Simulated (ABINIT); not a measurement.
Planning a run of ABINIT 10.8.3 on PtSeS (P3m1). The input:

```
acell 3*1.0 Angstrom
rprim 
  3.682483399834 -0.000000000008 0.000000000000
  -1.841241699910 3.189124173275 0.000000000000
  0.000000000000 0.000000000000 5.426380000000
ntypat 3
znucl 78 34 16
natom 3
typat 1 2 3
xred 
  0.333333333333 0.666666666667 0.008069000000
  -0.000000000000 0.000000000000 0.761670000000
  0.666666666667 0.333333333333 0.230261000000
pp_dirpath "pseudos"
pseudos "Pt.upf, Se.upf, S.upf"
ecut 48
ngkpt 3 3 2
nshiftk 1
shiftk 0 0 0
kptopt 1
chksymbreak 0
iscf -2
irdden 1
istwfk *1
nband 72
nbdbuf 6
tolwfr 1e-09
nstep 60
prtvol 0
indata_prefix "in"
outdata_prefix "out"
tmpdata_prefix "tmp"
```

```sh
OMP_NUM_THREADS=1 mpirun -n 4 abinit run.abi > log
```

**Question.** Estimate wall time and host memory on 4 MPI ranks of Intel Xeon Platinum 8259CL at 2.50GHz (Skylake/Cascade Lake), shared host.

It took 45 s; on shared hardware allow 23 s to 91 s. Peak host memory was 0.38 GiB.

[Paths, hosts, dates, memory and timing lines, banners, echoed tables and standing remarks are left out of the program output.]

[Logs are printed without paths, hosts, clocks, repeated set-up lines and the standing remarks that a program may print on its own settings, such as how far it seeks lower states.]

[Runs of the session that timed out or met a known fault of the program may be left out.]

[Hosts, paths, dates, database ids (printed as entryN), source tags and the programs' standing remarks are cut or masked in the printed files.]

[G0W0 gaps are taken among the corrected bands and points alone; a level outside them can change the order at an edge.]

[Where the unnamed code stands beside ABINIT at settings called matched, ABINIT's density can come from a denser mesh and the files from another edition; pairs whose starting gaps differed by over 0.03 eV were left out, so agreement reads better than it is.]
